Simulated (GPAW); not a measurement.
Planning a run of GPAW 26.7.0 on Ga2O3 (C2/m). The input:

```python
import json
import numpy as np
from gpaw.mpi import world
from gpaw.response.g0w0 import G0W0

gw = G0W0('full.gpw',
    filename='gw',
    kpts=[0, 23],
    bands=(22, 26),
    ecut=39,
    nbands=57,
    integrate_gamma='WS',
    ppa=True,
    xc='rALDA',
    fxc_mode='GWG')
gw.calculate()
res = {mode: {k: v for k, v in r.items() if k != 'sigma_eskwn'}
       for mode, r in gw.all_results.items()}

if world.rank == 0:
    with open('result.json', 'w') as f:
        json.dump(res, f, default=lambda x: x.tolist())
```

```sh
mpirun -n 4 gpaw python run.py
```

The stored states that it reads are on a 4×4×4 mesh. It takes space group C2/m (No. 12, monoclinic). The conventional cell has a = 12.214 Å, b = 3.037 Å, c = 5.798 Å, α = 90.00°, β = 103.83°, γ = 90.00°. Nearest to Ga lie 4 O at 1.83 to 1.86 Å. Nearest to Ga lie 6 O at 1.94 to 2.07 Å. Nearest to O lie 3 Ga at 1.83 to 1.94 Å. Nearest to O lie 4 Ga at 1.86 to 2.07 Å. Nearest to O lie 3 Ga at 1.83 to 1.94 Å. Farther neighbours and most contacts between anions are not listed.

Estimate wall time and host memory on 4 MPI ranks of Arm Neoverse V1, shared host.

It took 7.4 min; on shared hardware allow 3.7 min to 15 min. Peak host memory was 4.7 GiB.

The screening grows as filled bands × empty bands × pairs of k points, times the square of the screening basis for the matrix.

[Paths, hosts, dates, memory and timing lines, banners, echoed tables and standing remarks are left out of the program output.]

[Logs are printed without paths, hosts, clocks, repeated set-up lines and the standing remarks that a program may print on its own settings, such as how far it seeks lower states.]

[Runs of the session that timed out or met a known fault of the program may be left out.]

[Hosts, paths, dates, database ids (printed as entryN), source tags and the programs' standing remarks are cut or masked in the printed files.]
